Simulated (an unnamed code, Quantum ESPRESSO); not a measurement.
# SmZn (Pm-3m): faulty phonon inputs

Aim: a sound run on SmZn (Pm-3m), then inputs with one fault each.

Program: Quantum ESPRESSO 7.5. Level of theory: DFT PBEsol, scalar-relativistic, plane waves, PseudoDojo norm-conserving, 4f in core pseudopotentials. Results are calculated unless marked as measured.

## (1) The structure

The structure is cubic, space group Pm-3m (No. 221). The conventional cell has a = 3.570 Å, b = 3.570 Å, c = 3.570 Å, α = 90.00°, β = 90.00°, γ = 90.00°. Nearest to Sm lie 8 Zn at 3.09 Å. Zn has 8 Sm at 3.09 Å nearest. Farther neighbours are not listed.

## (2) Self-consistent run for the response

Perturbation theory inherits every error of the wavefunctions, so the threshold is set near the limit of the arithmetic. Occupations are smeared.

File scf.in:

```
 &control
    calculation='scf',
    prefix='x',
    outdir='./tmp',
    pseudo_dir='./pseudo',
    tprnfor=.true.,
    tstress=.true.,
 /
 &system
    ibrav=1,
    celldm(1)=6.74629304,
    nat=2,
    ntyp=2,
    ecutwfc=76.0,
    input_dft='pbesol',
    occupations='smearing',
    smearing='mv',
    degauss=0.02,
 /
 &electrons
    conv_thr=1.0d-12,
    mixing_beta=0.7,
    electron_maxstep=100,
 /
ATOMIC_SPECIES
 Sm    150.3600  Sm.upf
 Zn     65.3800  Zn.upf
ATOMIC_POSITIONS crystal
 Sm     0.000000000   0.000000000   0.000000000
 Zn     0.500000000   0.500000000   0.500000000
K_POINTS automatic
 8 8 8 0 0 0
```

Command:

```console
OMP_NUM_THREADS=1 mpirun -n 4 pw.x -nk 4 -in scf.in > scf.out
```

Log:

```text
[banners, grids, parts of the stress and lines that vanish by symmetry left out]
Program PWSCF v.7.5
     IMPORTANT: XC functional enforced from input :
     Exchange-correlation= PBESOL
                           (   1   4  10   8   0   0   0)
[...]
kinetic-energy cutoff     =      76.0000  Ry
     charge density cutoff     =     304.0000  Ry
     scf convergence threshold =      1.0E-12
[...]
Exchange-correlation= PBESOL
                           (   1   4  10   8   0   0   0)
[...]
48 Sym. Ops., with inversion, found
[...]
number of k points=    35  Marzari-Vanderbilt smearing, width (Ry)=  0.0200
[...]
End of self-consistent calculation
[...]
the Fermi energy is    12.6797 ev
!    total energy              =    -497.84884848 Ry
[...]
convergence has been achieved in  12 iterations
[...]
atom    1 type  1   force =     0.00000000    0.00000000    0.00000000
     atom    2 type  2   force =     0.00000000    0.00000000    0.00000000
     Total force =     0.000000     Total SCF correction =     0.000000
[...]
total   stress  (Ry/bohr**3)                   (kbar)     P=       -2.22
[...]
XML data file, charge density, pseudopotentials, collected wavefunctions

   JOB DONE.
```

Elapsed: 21 s, on 4 MPI ranks of Intel Xeon Platinum 8175M at 2.50GHz (Skylake/Cascade Lake), shared host; 84 s of CPU time.

Read from the output:

| Item | Value |
| --- | --- |
| volume per atom | 22.75 Å³ |
| pressure | -0.2220 GPa |
| gap on the k-mesh | 0 eV |

The cell stands at -0.22 GPa, close enough for stiff modes, while soft ones can move.

## (3) Zone-centre response

At q = 0 one unit cell holds all displacements; symmetry groups them into irreducible representations that are solved one by one. With smeared occupations no response to a homogeneous field can be asked.

File ph.in:

```
phonons
 &inputph
    prefix='x',
    outdir='./tmp',
    fildyn='g.dyn',
    tr2_ph=1.0d-18,
    alpha_mix(1)=0.4,
    nmix_ph=8,
 /
0.000000000 0.000000000 0.000000000
```

Command:

```console
OMP_NUM_THREADS=1 mpirun -n 4 ph.x -nk 4 -in ph.in > ph.out
```

Log:

```text
[banners, grids, parts of the stress and lines that vanish by symmetry left out]
[banner, memory and clock lines left out]
Program PHONON v.7.5

     ./tmp/x.save/

     IMPORTANT: XC functional enforced from input :
     Exchange-correlation= PBESOL
                           (   1   4  10   8   0   0   0)
     Any further DFT definition will be discarded
     Please, verify this is what you really want

     G-vector sticks info

     Reading collected, re-writing distributed wavefunctions in ./tmp/

     Number and degeneracy of irreps per q-point
       N         xq(1)         xq(2)         xq(3)   N irreps
       1   0.000000000   0.000000000   0.000000000       2
        3   3

     Calculation of q =    0.0000000   0.0000000   0.0000000

     phonons

     bravais-lattice index     =            1
     lattice parameter (alat)  =       6.7463  a.u.
     unit-cell volume          =     307.0405 (a.u.)^3
     number of atoms/cell      =            2
     number of atomic types    =            2
     kinetic-energy cut-off    =      76.0000  Ry
     charge density cut-off    =     304.0000  Ry
     convergence threshold     =      1.0E-18
     beta                      =       0.4000
     number of iterations used =            8
     Exchange-correlation= PBESOL
                           (   1   4  10   8   0   0   0)

     celldm(1)=    6.74629  celldm(2)=    0.00000  celldm(3)=    0.00000
     celldm(4)=    0.00000  celldm(5)=    0.00000  celldm(6)=    0.00000

     crystal axes: (cart. coord. in units of alat)
               a(1) = (  1.0000  0.0000  0.0000 )
               a(2) = (  0.0000  1.0000  0.0000 )
               a(3) = (  0.0000  0.0000  1.0000 )

     reciprocal axes: (cart. coord. in units 2 pi/alat)
               b(1) = (  1.0000  0.0000  0.0000 )
               b(2) = (  0.0000  1.0000  0.0000 )
               b(3) = (  0.0000  0.0000  1.0000 )

     Atoms inside the unit cell:

     Cartesian axes

     site n.  atom      mass           positions (alat units)
        1  Sm    150.3600   tau(    1) = (    0.00000    0.00000    0.00000  )
        2  Zn     65.3800   tau(    2) = (    0.50000    0.50000    0.50000  )

     Computing dynamical matrix for
                    q = (   0.0000000   0.0000000   0.0000000 )

     49 Sym.Ops. (with q -> -q+G )

     G cutoff =  350.4647  (  27609 G-vectors)     FFT grid: ( 40, 40, 40)

     number of k points=    35  Marzari-Vanderbilt smearing, width (Ry)=  0.0200
                       cart. coord. in units 2pi/alat
        k(    1) = (   0.0000000   0.0000000   0.0000000), wk =   0.0039062
        k(    2) = (   0.0000000   0.0000000   0.1250000), wk =   0.0234375
        k(    3) = (   0.0000000   0.0000000   0.2500000), wk =   0.0234375
        [... further k-points left out ...]

     PseudoPot. # 1 for Sm read from file:
     ./pseudo/Sm.upf
     Pseudo is Norm-conserving + core correction, Zval = 11.0
     Using radial grid of 1728 points,  7 beta functions with:
                l(1) =   0
                l(2) =   0
                l(3) =   1
                l(4) =   1
                l(5) =   2
                l(6) =   2
                l(7) =   3

     PseudoPot. # 2 for Zn read from file:
     ./pseudo/Zn.upf
     Pseudo is Norm-conserving + core correction, Zval = 20.0
     Using radial grid of 1312 points,  6 beta functions with:
                l(1) =   0
                l(2) =   0
                l(3) =   1
                l(4) =   1
                l(5) =   2
                l(6) =   2

     Mode symmetry, O_h (m-3m)  point group:

     Atomic displacements:
     There are    2 irreducible representations

     Representation     1      3 modes -  To be done

     Representation     2      3 modes -  To be done

     Alpha used in Ewald sum =   2.8000

     Representation #   1 modes #   1   2   3

     Self-consistent Calculation
      thresh= 1.000E-02 alpha_mix =  0.400 |ddv_scf|^2 =  1.728E-05
      thresh= 4.157E-04 alpha_mix =  0.400 |ddv_scf|^2 =  5.895E-07
      thresh= 7.678E-05 alpha_mix =  0.400 |ddv_scf|^2 =  4.460E-08
      thresh= 2.112E-05 alpha_mix =  0.400 |ddv_scf|^2 =  1.403E-09
      thresh= 3.745E-06 alpha_mix =  0.400 |ddv_scf|^2 =  1.783E-11
      thresh= 4.223E-07 alpha_mix =  0.400 |ddv_scf|^2 =  2.008E-12
      thresh= 1.417E-07 alpha_mix =  0.400 |ddv_scf|^2 =  3.425E-14
      thresh= 1.851E-08 alpha_mix =  0.400 |ddv_scf|^2 =  5.248E-16
      thresh= 2.291E-09 alpha_mix =  0.400 |ddv_scf|^2 =  7.026E-17
      thresh= 8.382E-10 alpha_mix =  0.400 |ddv_scf|^2 =  2.701E-19

     End of self-consistent calculation

     Convergence has been achieved

     Representation #   2 modes #   4   5   6

     Self-consistent Calculation
      thresh= 1.000E-02 alpha_mix =  0.400 |ddv_scf|^2 =  7.376E-07
      thresh= 8.588E-05 alpha_mix =  0.400 |ddv_scf|^2 =  2.991E-08
      thresh= 1.729E-05 alpha_mix =  0.400 |ddv_scf|^2 =  1.745E-09
      thresh= 4.177E-06 alpha_mix =  0.400 |ddv_scf|^2 =  6.983E-11
      thresh= 8.357E-07 alpha_mix =  0.400 |ddv_scf|^2 =  1.075E-12
      thresh= 1.037E-07 alpha_mix =  0.400 |ddv_scf|^2 =  1.068E-13
      thresh= 3.268E-08 alpha_mix =  0.400 |ddv_scf|^2 =  3.055E-15
      thresh= 5.527E-09 alpha_mix =  0.400 |ddv_scf|^2 =  2.674E-17
      thresh= 5.171E-10 alpha_mix =  0.400 |ddv_scf|^2 =  3.199E-18
      thresh= 1.789E-10 alpha_mix =  0.400 |ddv_scf|^2 =  5.611E-20

     End of self-consistent calculation

     Convergence has been achieved

     Number of q in the star =    1
     List of q in the star:
          1   0.000000000   0.000000000   0.000000000

     Diagonalizing the dynamical matrix

     q = (    0.000000000   0.000000000   0.000000000 )

 **************************************************************************
     freq (    1) =      -0.675679 [THz] =     -22.538237 [cm-1]
     freq (    2) =      -0.675679 [THz] =     -22.538237 [cm-1]
     freq (    3) =      -0.675679 [THz] =     -22.538237 [cm-1]
     freq (    4) =       3.836367 [THz] =     127.967413 [cm-1]
     freq (    5) =       3.836367 [THz] =     127.967413 [cm-1]
     freq (    6) =       3.836367 [THz] =     127.967413 [cm-1]
 **************************************************************************

     Mode symmetry, O_h (m-3m)  point group:

     freq (   1-   3) =        -22.5  [cm-1]   --> T_1u G_15  G_4- I
     freq (   4-   6) =        128.0  [cm-1]   --> T_1u G_15  G_4- I
```

Wall time 5.2 min (4 MPI ranks).

Numbers from this step:

- largest acoustic frequency at the zone centre before the sum rule: -22.54 cm⁻¹
- highest optical zone-centre mode (no LO-TO term): 128.0 cm⁻¹
- lowest optical zone-centre mode: 128.0 cm⁻¹

The acoustic modes at Γ come out as far as 22.5 cm⁻¹ from zero, where they should vanish, a sizeable error of basis and grid or of the response kernel of this functional.

## (4) Self-consistent run for the response: a misspelt card

A fault is put into the input on purpose.

scf.in: that of step 2 with these lines changed.

```diff
@@ -20,5 +20,5 @@
  &electrons
-    conv_thr=1.0d-12,
+    conv_thr=1.0d-10,
     mixing_beta=0.7,
-    electron_maxstep=100,
+    electron_maxstep=60,
  /
@@ -27,3 +27,3 @@
  Zn     65.3800  Zn.upf
-ATOMIC_POSITIONS crystal
+ATOMIC_POSITION crystal
  Sm     0.000000000   0.000000000   0.000000000
```

Command:

```console
OMP_NUM_THREADS=1 mpirun -n 4 pw.x -nk 4 -in scf.in > scf.out
```

Log:

```text
[banner, memory and clock lines left out]
Program PWSCF v.7.5

Warning: card ATOMIC_POSITION CRYSTAL ignored
Warning: card  SM     0.000000000   0.000000000   0.000000000 ignored
Warning: card  ZN     0.500000000   0.500000000   0.500000000 ignored

     IMPORTANT: XC functional enforced from input :
     Exchange-correlation= PBESOL
                           (   1   4  10   8   0   0   0)
     Any further DFT definition will be discarded
     Please, verify this is what you really want

 %%%%%%%%%%%%%%%%%%%%%%%%%%%%%%%%%%%%%%%%%%%%%%%%%%%%%%%%%%%%%%%%%%%%%%%%%%%%%%
     Error in routine pos_iosys (1):
     atomic position info missing
 %%%%%%%%%%%%%%%%%%%%%%%%%%%%%%%%%%%%%%%%%%%%%%%%%%%%%%%%%%%%%%%%%%%%%%%%%%%%%%

     stopping ...
[abort message of the MPI launcher left out]
[abort message of the MPI launcher left out]
```

Wall time 0.98 s (4 MPI ranks).

The program refused the input: “Error in routine pos_iosys (1): atomic position info missing”.

The fault: a misspelt card.

Card names are matched letter by letter.

## (5) Linear response at Γ: a prefix that no ground state has

It starts from a fresh copy of the ground state of step 2.

File ph.in:

```
phonons
 &inputph
    prefix='y',
    outdir='./tmp',
    fildyn='b.dyn',
    tr2_ph=1.0d-18,
    alpha_mix(1)=0.4,
    nmix_ph=8,
 /
0.000000000 0.000000000 0.000000000
```

Command:

```console
OMP_NUM_THREADS=1 mpirun -n 4 ph.x -nk 4 -in ph.in > ph.out
```

Log:

```text
[banner, memory and clock lines left out]
Program PHONON v.7.5

     ./tmp/y.save/
     Message from routine qexsd_readschema :
     xml data file ./tmp/y.save/data-file-schema.xml not found

 %%%%%%%%%%%%%%%%%%%%%%%%%%%%%%%%%%%%%%%%%%%%%%%%%%%%%%%%%%%%%%%%%%%%%%%%%%%%%%
     Error in routine read_xml_file (1):
     fatal error reading xml file
 %%%%%%%%%%%%%%%%%%%%%%%%%%%%%%%%%%%%%%%%%%%%%%%%%%%%%%%%%%%%%%%%%%%%%%%%%%%%%%

     stopping ...
[abort message of the MPI launcher left out]
[abort message of the MPI launcher left out]
```

Run time: 0.81 s. Hardware: 4 MPI ranks.

The program refused the input: “Error in routine read_xml_file (1): fatal error reading xml file”.

The fault: a prefix that no ground state has.

prefix and outdir have to be those of the pw.x run.

## (6) Outcome

```json
{
  "A misspelt card (pw.x)": "refused: Error in routine pos_iosys (1): atomic position info missing",
  "A prefix that no ground state has (ph.x)": "refused: Error in routine read_xml_file (1): fatal error reading xml file"
}
```

**Reading.** An error message ends the chain for a misspelt card and a prefix that no ground state has.

[Host names and launcher messages were left out of these logs when they were recorded.]

[Logs are printed without paths, hosts, clocks, repeated set-up lines and the standing remarks that a program may print on its own settings, such as how far it seeks lower states.]

[Hosts, paths, dates, database ids (printed as entryN), source tags and the programs' standing remarks are cut or masked in the printed files.]
